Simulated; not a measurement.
# MnO2: parallel and opposed starts

Does MnO2 prefer parallel or opposed moments?

Calculated with an electronic-structure code; PBEsol with U = 4 eV on Mn d; plane-wave spin-polarised DFT, collinear, PAW, self-consistent single point; PAW set soft_1.

### Step 1. Set-up

The structure is trigonal, space group R-3m (No. 166). The conventional cell has a = 2.857 Å, b = 2.857 Å, c = 13.752 Å, α = 90.00°, β = 90.00°, γ = 120.00°. Nearest to Mn lie 6 O at 1.90 Å. O has 3 Mn at 1.90 Å nearest. Farther neighbours and most contacts between anions are not listed.

### Step 2. Start 1: ferro +

The density is converged from the given moments; the state reached depends on that start.

All moments start parallel, the simplest order.

Contents of input.yaml:

```yaml
crystal:
  lattice:
    - [1.4284348394, 0.824707239, 4.5839315268]
    - [-1.4284348394, 0.824707239, 4.5839315268]
    - [0.0, -1.6494144781, 4.5839315268]
  atoms:
    - { symbol: Mn, position: [0.0, 0.0, 0.0], spin: 4.5 }
    - { symbol: O, position: [0.26436449, 0.26436449, 0.26436449] }
    - { symbol: O, position: [0.73563551, 0.73563551, 0.73563551] }
magnetization:
  spin_polarized: true
kpoints:
  mp_grid: { grid: [12, 12, 12] }
hamiltonian:
  xc: pbesol
  hubbard:
    sites: [{ species: Mn, l: d, u_eff: 4.0 }]
    projectors: ortho-atomic
  pseudopotentials: { kind: paw, paw: { folder: soft_1 }, xc_functional: pbe }
scf:
  occupations: { method: fermi_dirac, width: 0.05 }
checkpoint:
  write: ground.run
  compress: false
  write_wavefunctions: false
  write_every: 100000
```

The run is started by

```bash
$ dft run input.yaml --threads 4 --pin off --max-ram 8192MiB --backend cpu --events-out ev --progress --plain --runs-dir out
```

Numbers of over 12 decimals in the logs are rounded to 6 here.

The program printed:

```text
basis.fft_grid_basis auto: the FFT boxes are laid along the combinations [[1, 0, -1], [0, 1, -1], [0, 0, 1]] of the cell's own vectors, 2.857, 2.857 and 4.872 Å long. The dense box has 20×20×36 points. Along the cell's own vectors, as sized, it would have 36×36×36, 3.24 times as many. Of the 12 symmetry operations that the crystal satisfies within crystal.symmetry.tolerance (time reversal apart; of a slab, those that [...]
Engine: dft, x86_64-unknown-linux-gnu
Pseudopotentials: kind: paw
Pseudopotential: Mn, paw, valence charge 15, recommended cutoff 420 eV (normal), soft_1/Mn.paw
Pseudopotential: O, paw, valence charge 6, recommended cutoff 420 eV (normal), soft_1/O.paw
Functional definition: PBEsol
  exchange = pbesol_x
  correlation = pbesol_c
Crystal: 3 atoms, lattice volume = 32.400 Å³
Basis set: ecut = 420 eV, 651 PW (Γ), FFT grids on a1−a3, a2−a3, a3
Bands: 20, of which v1, the nominal top of the filled ones, is band 14 counted from 1 (13 counted from 0)
Symmetry: 12 space group operations
Space group: R-3m (ITA 166), of the structure as read, at distance tolerance 3.2e-5 Å
Magnetic group: BNS 166.97 (UNI 1327), of the structure as read, at distance tolerance 3.2e-5 Å
k-points: 189 of 1728
Non-local potential: Mn, projectors of the file, l = 0: 3, l = 1: 2, l = 2: 3, l = 3: 1
Non-local potential: O, projectors of the file, l = 0: 2, l = 1: 2, l = 2: 1
PAW form: soft (Blöchl's): semilocal exchange-correlation on the pseudo side does not see the compensation charge
PAW frozen core: Mn, regenerated for the run's functional, and the local potential with it (the file was generated under x = pbe(κ = 0.804, μ = 0.219515), c = pbe(β = 0.066725))
PAW frozen core: O, regenerated for the run's functional, and the local potential with it (the file was generated under x = pbe(κ = 0.804, μ = 0.219515), c = pbe(β = 0.066725))
PAW one-centre angular grid: Mn, 590 points (default); XC on 64 Gauss nodes
PAW one-centre angular grid: O, 110 points (default); XC on 64 Gauss nodes
Initial density: superposition of atomic densities (chi_scale 0.1, normalization cell, long waves kept (reshape's long-wave potential 0.12 eV rms))
Starting moments: Σ|m| = 4.5 μB on 1 of 3 sites
Initial wavefunctions: pseudopotential atomic-orbital guess
Functional: x = pbesol(κ = 0.804, μ = 0.123457), c = pbesol(β = 0.046)
SCF iter   1: F=—  HF=-4988.329264 eV  |F-HF|=—  |Δ(HF+E_count)|=         —  Δρ=1.31e-1 (↑8.70e-2 ↓1.31e-1)  dr2=1.38e1  dr2_m=7.62e-1  M=3.034 μB ∫|m|=4.004 μB  β_m=0.30  ethr=3.10e-3  ⟨swp⟩=5.9  Hψ=34709  notcnv=0
preconditioner: auto → none  [metal: Δε(μ)=0.075 eV  Ē_g=14.411 eV  σ=0.050 eV  W_gap=0.33  n_scr=8 (ndim 8)  ℏωp=28.4 eV  f_vac=0.071  D(μ)=0.50/eV (n_scr^D=2)  sad-step TF]
SCF iter   2: F=—  HF=-4987.140729 eV  |F-HF|=—  |Δ(HF+E_count)|=    1.19e0  Δρ=5.29e-2 (↑4.83e-2 ↓5.29e-2)  dr2=9.82e-1  dr2_m=6.14e-1  M=3.000 μB ∫|m|=4.074 μB  β_m=0.30  ethr=3.10e-3  ⟨swp⟩=3.0  Hψ=18912  notcnv=0  defer=489
SCF iter   3: F=—  HF=-4987.225791 eV  |F-HF|=—  |Δ(HF+E_count)|=   8.51e-2  Δρ=4.24e-2 (↑4.24e-2 ↓3.45e-2)  dr2=2.35e-1  dr2_m=3.72e-1  M=3.000 μB ∫|m|=3.988 μB  β_m=0.30  ethr=3.10e-3  ⟨swp⟩=2.3  Hψ=11988  notcnv=0  defer=508
SCF iter   4: F=—  HF=-4987.412012 eV  |F-HF|=—  |Δ(HF+E_count)|=   1.86e-1  Δρ=3.07e-2 (↑3.07e-2 ↓2.35e-2)  dr2=2.33e-2  dr2_m=2.07e-1  M=3.000 μB ∫|m|=3.926 μB  β_m=0.30  ethr=8.69e-4  ⟨swp⟩=2.8  Hψ=13699  notcnv=0  defer=508
SCF iter   5: F=—  HF=-4987.554302 eV  |F-HF|=—  |Δ(HF+E_count)|=   1.42e-1  Δρ=2.12e-2 (↑2.12e-2 ↓1.90e-2)  dr2=5.69e-3  dr2_m=1.19e-1  M=3.000 μB ∫|m|=3.869 μB  β_m=0.30  ethr=8.63e-5  ⟨swp⟩=2.0  Hψ=14315  notcnv=0  defer=530
SCF iter   6: F=—  HF=-4987.619075 eV  |F-HF|=—  |Δ(HF+E_count)|=   6.48e-2  Δρ=1.82e-2 (↑1.82e-2 ↓1.45e-2)  dr2=7.88e-3  dr2_m=7.88e-2  M=3.000 μB ∫|m|=3.813 μB  β_m=0.30  ethr=2.11e-5  ⟨swp⟩=2.2  Hψ=11212  notcnv=0  defer=530
SCF iter   7: F=—  HF=-4987.657152 eV  |F-HF|=—  |Δ(HF+E_count)|=   3.81e-2  Δρ=1.41e-2 (↑1.09e-2 ↓1.41e-2)  dr2=4.67e-3  dr2_m=4.58e-2  M=3.000 μB ∫|m|=3.773 μB  β_m=0.30  ethr=2.11e-5  ⟨swp⟩=2.1  Hψ=13206  notcnv=0  defer=555
Mixer restart at iter 7: flushing history
spin-set hold released at iteration 7 (site moments contracting): the magnetisation degrees of freedom join the quasi-Newton model from the next iteration; the mixer history was flushed
SCF iter   8: F=—  HF=-4987.680638 eV  |F-HF|=—  |Δ(HF+E_count)|=   2.35e-2  Δρ=1.33e-2 (↑1.33e-2 ↓9.20e-3)  dr2=7.09e-3  dr2_m=3.72e-2  M=3.000 μB ∫|m|=3.725 μB  β_m=0.65  ethr=1.73e-5  ⟨swp⟩=2.2  Hψ=12650  notcnv=0  defer=555
SCF iter   9: F=—  HF=-4987.714758 eV  |F-HF|=—  |Δ(HF+E_count)|=   3.41e-2  Δρ=1.17e-2 (↑1.99e-3 ↓1.17e-2)  dr2=3.97e-2  dr2_m=1.13e-2  M=3.000 μB ∫|m|=3.659 μB  β_m=0.77  ethr=1.73e-5  ⟨swp⟩=2.1  Hψ=14407  notcnv=0  defer=560
SCF iter  10: F=—  HF=-4987.726543 eV  |F-HF|=—  |Δ(HF+E_count)|=   1.18e-2  Δρ=3.31e-3 (↑3.31e-3 ↓1.58e-3)  dr2=9.01e-4  dr2_m=1.75e-3  M=3.000 μB ∫|m|=3.516 μB  β_m=0.88  ethr=1.73e-5  ⟨swp⟩=2.3  Hψ=14166  notcnv=0  defer=571
SCF iter  11: F=—  HF=-4987.727763 eV  |F-HF|=—  |Δ(HF+E_count)|=   1.22e-3  Δρ=1.10e-3 (↑7.25e-4 ↓1.10e-3)  dr2=4.11e-4  dr2_m=9.39e-5  M=3.000 μB ∫|m|=3.477 μB  β_m=0.72  ethr=3.34e-6  ⟨swp⟩=2.3  Hψ=12551  notcnv=0  defer=578
SCF iter  12: F=—  HF=-4987.727643 eV  |F-HF|=—  |Δ(HF+E_count)|=   1.20e-4  Δρ=1.44e-4 (↑1.42e-4 ↓1.44e-4)  dr2=9.52e-6  dr2_m=4.01e-6  M=3.000 μB ∫|m|=3.470 μB  β_m=0.81  ethr=1.52e-6  ⟨swp⟩=2.4  Hψ=11086  notcnv=0  defer=578
SCF iter  13: F=—  HF=-4987.727646 eV  |F-HF|=—  |Δ(HF+E_count)|=   2.44e-6  Δρ=3.60e-5 (↑3.60e-5 ↓3.12e-5)  dr2=2.04e-8  dr2_m=3.26e-7  M=3.000 μB ∫|m|=3.468 μB  β_m=0.90  ethr=3.70e-10  ⟨swp⟩=2.2  Hψ=23498  notcnv=0
iter 14 met the thresholds in force, and the SCF goes on: an eigenvalue changes by 0.86 meV, over its tolerance of 0.50 meV (output.eigenvalues, Limitations)
SCF iter  14: F=-4987.727646 eV  HF=-4987.727646 eV  |F-HF|=2.43e-8  |Δ(HF+E_count)|=   3.92e-7  Δρ=8.74e-6 (↑8.74e-6 ↓2.73e-6)  dr2=2.81e-8  dr2_m=3.50e-9  M=3.000 μB ∫|m|=3.468 μB  β_m=0.91  ethr=7.56e-11  ⟨swp⟩=3.0  Hψ=17745  notcnv=0
SCF iter  15: F=-4987.727646 eV  HF=-4987.727646 eV  |F-HF|=2.06e-10  |Δ(HF+E_count)|=   1.95e-9  Δρ=6.97e-7 (↑6.97e-7 ↓4.06e-7)  dr2=3.02e-10  dr2_m=4.88e-11  M=3.000 μB ∫|m|=3.468 μB  ethr=7.56e-11  ⟨swp⟩=1.0  Hψ=20480  notcnv=0
SCF 1 converged in 15 iterations: F = -4987.727646 eV  dr2 = 3.02e-10
  greatest PAW one-centre occupation: 1.001 electrons in one spin orbital (limit 2), on the Mn atom at site 0 (counted from 0), in its partial waves of l = 1
SCF converged after 15 iterations
an eigenvalue changed by more than its tolerance at an iteration that met the thresholds in force, so the SCF went on 1 time: the last check found none over its tolerance
Magnetization: 3.0000 μB (15.0000 up, 12.0000 down)
Absolute magnetization: 3.4694 μB (∫|ρ↑−ρ↓|, with the PAW one-centre terms)
Spin contamination: 0.1195 ħ² per cell (⟨S²⟩ above its minimum at these occupations)
Per-site moments (μB) at R_I (Å): [(2.765186, 0.784847), (-0.100785, 0.784847), (-0.100785, 0.784847)]
Free energy (F): -4987.727646 eV
Harris-Foulkes:  -4987.727646 eV  (|F-HF|=2.06e-10)
Internal energy: -4987.727646 eV  (E = F + TS)
E sigma→0 (E₀):  -4987.727646 eV
Fermi energy:    8.199085 eV
--- Per-component energies (eV) ---
  E_band       = -370.254632
  E_kinetic    = 651.068491
  E_local      = -3758.262501  (includes V_loc(G=0)·N_el)
  E_nonlocal   = 553.689567
  E_hartree    = 1464.530412
  E_xc         = -249.702468
  E_vxc        = -320.431519  (∫ρ·V_xc dr)
  E_hubbard    = 2.458824  (on-site DFT+U / exact-exchange correction)
  E_vhub       = -5.208666  (the Hubbard potential's part of the band-sum identity)
  E_paw        = -1603.253816  (= ΣΔE_a)
  E_vpaw       = -420.173494  (= ΣTr[D̂ρ^β])
  E_aug_tail   = 0.001601  (compensation charges beyond the density's cutoff)
  E_ewald      = -2048.497981
  E_core_change = 0.240226  (= ΣΔE_core)
  E_smearing   = -0.000000  (= −TS)
  E_closure    = 0.000000  (closes the sum)
  Σ components = -4987.727646   (vs F -4987.727646, Δ=0.00e0)
Occupation matrices written to <dir>
```

Run time: 9.4 s. Hardware: 4 threads of Intel Xeon Platinum 8259CL at 2.50GHz (Skylake/Cascade Lake), shared host; peak memory 0.53 GiB; 23 s of CPU time.

In the SCF lines HF is the Harris–Foulkes energy and dr2 the Hartree energy of the density residual, in eV; the loop may stop once dr2 is under the threshold and the program's other checks hold. Hψ counts applications of the Hamiltonian.

Site moment by atom:

| atom | site moment (μB) |
| --- | --- |
| Mn1 | 2.77 |
| O2 | -0.10 |
| O3 | -0.10 |

The run ends ferromagnetic, with moments up to 2.77 μB.

### Step 3. Start 2: antiferro q=(0,0,1/2) +−

Wavevectors q are in fractions of the reciprocal vectors of the first cell as typed.

Opposed moments come next; the k mesh has the same density, so that energies compare.

The shells start from the occupation matrices of the lowest run so far, in the hope that the orders share one orbital state.

The cell is doubled to 6 atoms to hold this order.

Contents of input.yaml:

```yaml
crystal:
  lattice:
    - [1.4284348394, 0.824707239, 4.5839315268]
    - [-1.4284348394, 0.824707239, 4.5839315268]
    - [0.0, -3.2988289562, 9.1678630536]
  atoms:
    - { symbol: Mn, position: [0.0, 0.0, 0.0], spin: 4.5 }
    - { symbol: Mn, position: [0.0, 0.0, 0.5], spin: -4.5 }
    - { symbol: O, position: [0.26436449, 0.26436449, 0.132182245] }
    - { symbol: O, position: [0.26436449, 0.26436449, 0.632182245] }
    - { symbol: O, position: [0.73563551, 0.73563551, 0.367817755] }
    - { symbol: O, position: [0.73563551, 0.73563551, 0.867817755] }
magnetization:
  spin_polarized: true
kpoints:
  mp_grid: { grid: [12, 12, 6] }
hamiltonian:
  xc: pbesol
  hubbard:
    occupation_matrices:
      a0_more:
        matrix:
          - [0.9918, 0.0, 0.0, 0.0, 0.0]
          - [0.0, 0.7439, 0.0, 0.0, 0.2105]
          - [0.0, 0.0, 0.7439, 0.2105, 0.0]
          - [0.0, 0.0, 0.2105, 0.815, 0.0]
          - [0.0, 0.2105, 0.0, 0.0, 0.815]
      a0_less:
        matrix:
          - [0.0994, 0.0, 0.0, 0.0, 0.0]
          - [0.0, 0.2218, 0.0, 0.0, -0.106]
          - [0.0, 0.0, 0.2218, -0.106, 0.0]
          - [0.0, 0.0, -0.106, 0.2053, 0.0]
          - [0.0, -0.106, 0.0, 0.0, 0.2053]
    sites:
      - { site: 0, l: d, u_eff: 4.0, starting_ns: [{ spin: up, occupation_matrix: a0_more }, { spin: down, occupation_matrix: a0_less }] }
      - { site: 1, l: d, u_eff: 4.0, starting_ns: [{ spin: up, occupation_matrix: a0_less }, { spin: down, occupation_matrix: a0_more }] }
    projectors: ortho-atomic
  pseudopotentials: { kind: paw, paw: { folder: soft_1 }, xc_functional: pbe }
scf:
  occupations: { method: fermi_dirac, width: 0.05 }
  lower_state_search: "off"
checkpoint:
  write: ground.run
  compress: false
  write_wavefunctions: false
  write_every: 100000
output:
  write_density: true
  write_potential: true
  elf: true
  volumetric_format: npy
```

The program printed:

```text
[...]
Crystal: 6 atoms, lattice volume = 64.801 Å³
Basis set: ecut = 420 eV, 1281 PW (Γ), FFT grids on a1−a2, a2, −a1−a2+a3
Bands: 38, of which v1, the nominal top of the filled ones, is band 27 counted from 1 (26 counted from 0)
Symmetry: 4 space group operations
[...]
k-points: 242 of 864
[...]
Starting moments: Σ|m| = 9 μB on 2 of 6 sites
Starting magnetic order: antiferromagnet; a translation exchanges its spin sublattices: spin-degenerate at every k-point
[...]
SCF iter   1: F=—  HF=-9977.268209 eV  |F-HF|=—  |Δ(HF+E_count)|=         —  Δρ=1.25e-1 (↑1.25e-1 ↓1.25e-1)  dr2=3.04e1  dr2_m=2.88e0  M=0.000 μB ∫|m|=7.055 μB  β_m=0.30  ethr=3.10e-3  ⟨swp⟩=6.0  Hψ=37327  notcnv=0  defer=17
[...]
spin=Collinear: Kerker preconditioning applied to the charge; magnetization (m = ρ↑ − ρ↓) channel mixes plain (no charge-response kernel on spin).
SCF iter   2: F=—  HF=-9974.934591 eV  |F-HF|=—  |Δ(HF+E_count)|=    2.33e0  Δρ=6.22e-2 (↑6.22e-2 ↓6.22e-2)  dr2=2.04e0  dr2_m=1.76e0  M=0.000 μB ∫|m|=7.103 μB  β_m=0.30  ethr=3.10e-3  ⟨swp⟩=3.0  Hψ=20942  notcnv=0  defer=952
[...]
spin=Collinear: Resta preconditioning applied to the charge; magnetization (m = ρ↑ − ρ↓) channel mixes plain (no charge-response kernel on spin).
SCF iter   3: F=—  HF=-9975.081694 eV  |F-HF|=—  |Δ(HF+E_count)|=   1.47e-1  Δρ=4.20e-2 (↑4.20e-2 ↓4.20e-2)  dr2=1.10e0  dr2_m=8.68e-1  M=0.000 μB ∫|m|=7.089 μB  β_m=0.30  ethr=3.10e-3  ⟨swp⟩=2.0  Hψ=12836  notcnv=0  defer=963
[...]
SCF iter  13: F=-9975.339955 eV  HF=-9975.339955 eV  |F-HF|=1.90e-9  |Δ(HF+E_count)|=   4.23e-8  Δρ=4.24e-6 (↑4.24e-6 ↓4.24e-6)  dr2=1.02e-8  dr2_m=7.65e-9  M=0.000 μB ∫|m|=6.736 μB  ethr=1.85e-10  ⟨swp⟩=9.2  Hψ=39331  notcnv=0
SCF 1 converged in 13 iterations: F = -9975.339955 eV  dr2 = 1.02e-8
[...]
SCF converged after 13 iterations
Magnetization: 0.0000 μB (27.0000 up, 27.0000 down)
Absolute magnetization: 6.7792 μB (∫|ρ↑−ρ↓|, with the PAW one-centre terms)
[...]
Per-site moments (μB) at R_I (Å): [(2.674097, 0.784847), (-2.674097, 0.784847), (-0.027994, 0.784847), (0.027994, 0.784847), (0.027994, 0.784847), (-0.027994, 0.784847)]
Free energy (F): -9975.339955 eV
[...]
Internal energy: -9975.339955 eV  (E = F + TS)
E sigma→0 (E₀):  -9975.339955 eV
Fermi energy:    8.130718 eV
[...]
--- Specified on-site occupations, and those of the state reported ---
  electrons in the specified blocks: 10.1264 specified, 10.1413 found
  site 0 (l=d) ↑: largest change of an orbital's occupation 0.0374; electrons 4.1096 specified, 4.0648 found; spectral distance 0.0387
  site 1 (l=d) ↓: largest change of an orbital's occupation 0.0374; electrons 4.1096 specified, 4.0648 found; spectral distance 0.0387
[...]
--- Band table (eV; the first three rows and the last of 484) ---
  k-point 0 ↑: bands = [... 23 lower, 5.7711, 6.5488, 6.5503, 6.8805, 9.5969, 9.8778, 10.2965, 11.2439, ... 7 higher]
  k-point 1 ↑: bands = [... 23 lower, 5.9683, 6.3600, 6.4957, 6.9623, 9.7388, 9.7860, 10.2979, 11.2536, ... 7 higher]
  k-point 2 ↑: bands = [... 23 lower, 6.2279, 6.4152, 6.5761, 7.0882, 9.5357, 10.0798, 10.2824, 11.0193, ... 7 higher]
  k-point 241 ↓: bands = [... 23 lower, 6.3174, 6.4909, 6.6827, 6.7925, 9.4052, 10.1684, 10.4197, 10.7747, ... 7 higher]
Occupation matrices written to <dir>
```

Run time: 11 s. Hardware: 4 threads; peak memory 1.1 GiB; 43 s of CPU time.

Site moment by atom:

| atom | site moment (μB) |
| --- | --- |
| Mn1 | 2.67 |
| Mn2 | -2.67 |
| O3 | -0.03 |
| O4 | 0.03 |
| O5 | 0.03 |
| O6 | -0.03 |

The run ends antiferromagnetic, with moments up to 2.67 μB, 19.2 meV an atom above the first run in free energy.

(Continued in part 2 of 2.)

[Logs and program files are shortened in this print: banners, set-up blocks, solver, clock and traceback lines can be left out without a mark of their own.]

[Logs are printed without paths, hosts, clocks, repeated set-up lines and the standing remarks that a program may print on its own settings, such as how far it seeks lower states.]

[Hosts, paths, dates, database ids (printed as entryN), source tags and the programs' standing remarks are cut or masked in the printed files.]

[Where a cell is said to come from a database of computed structures, the database is the Materials Project.]
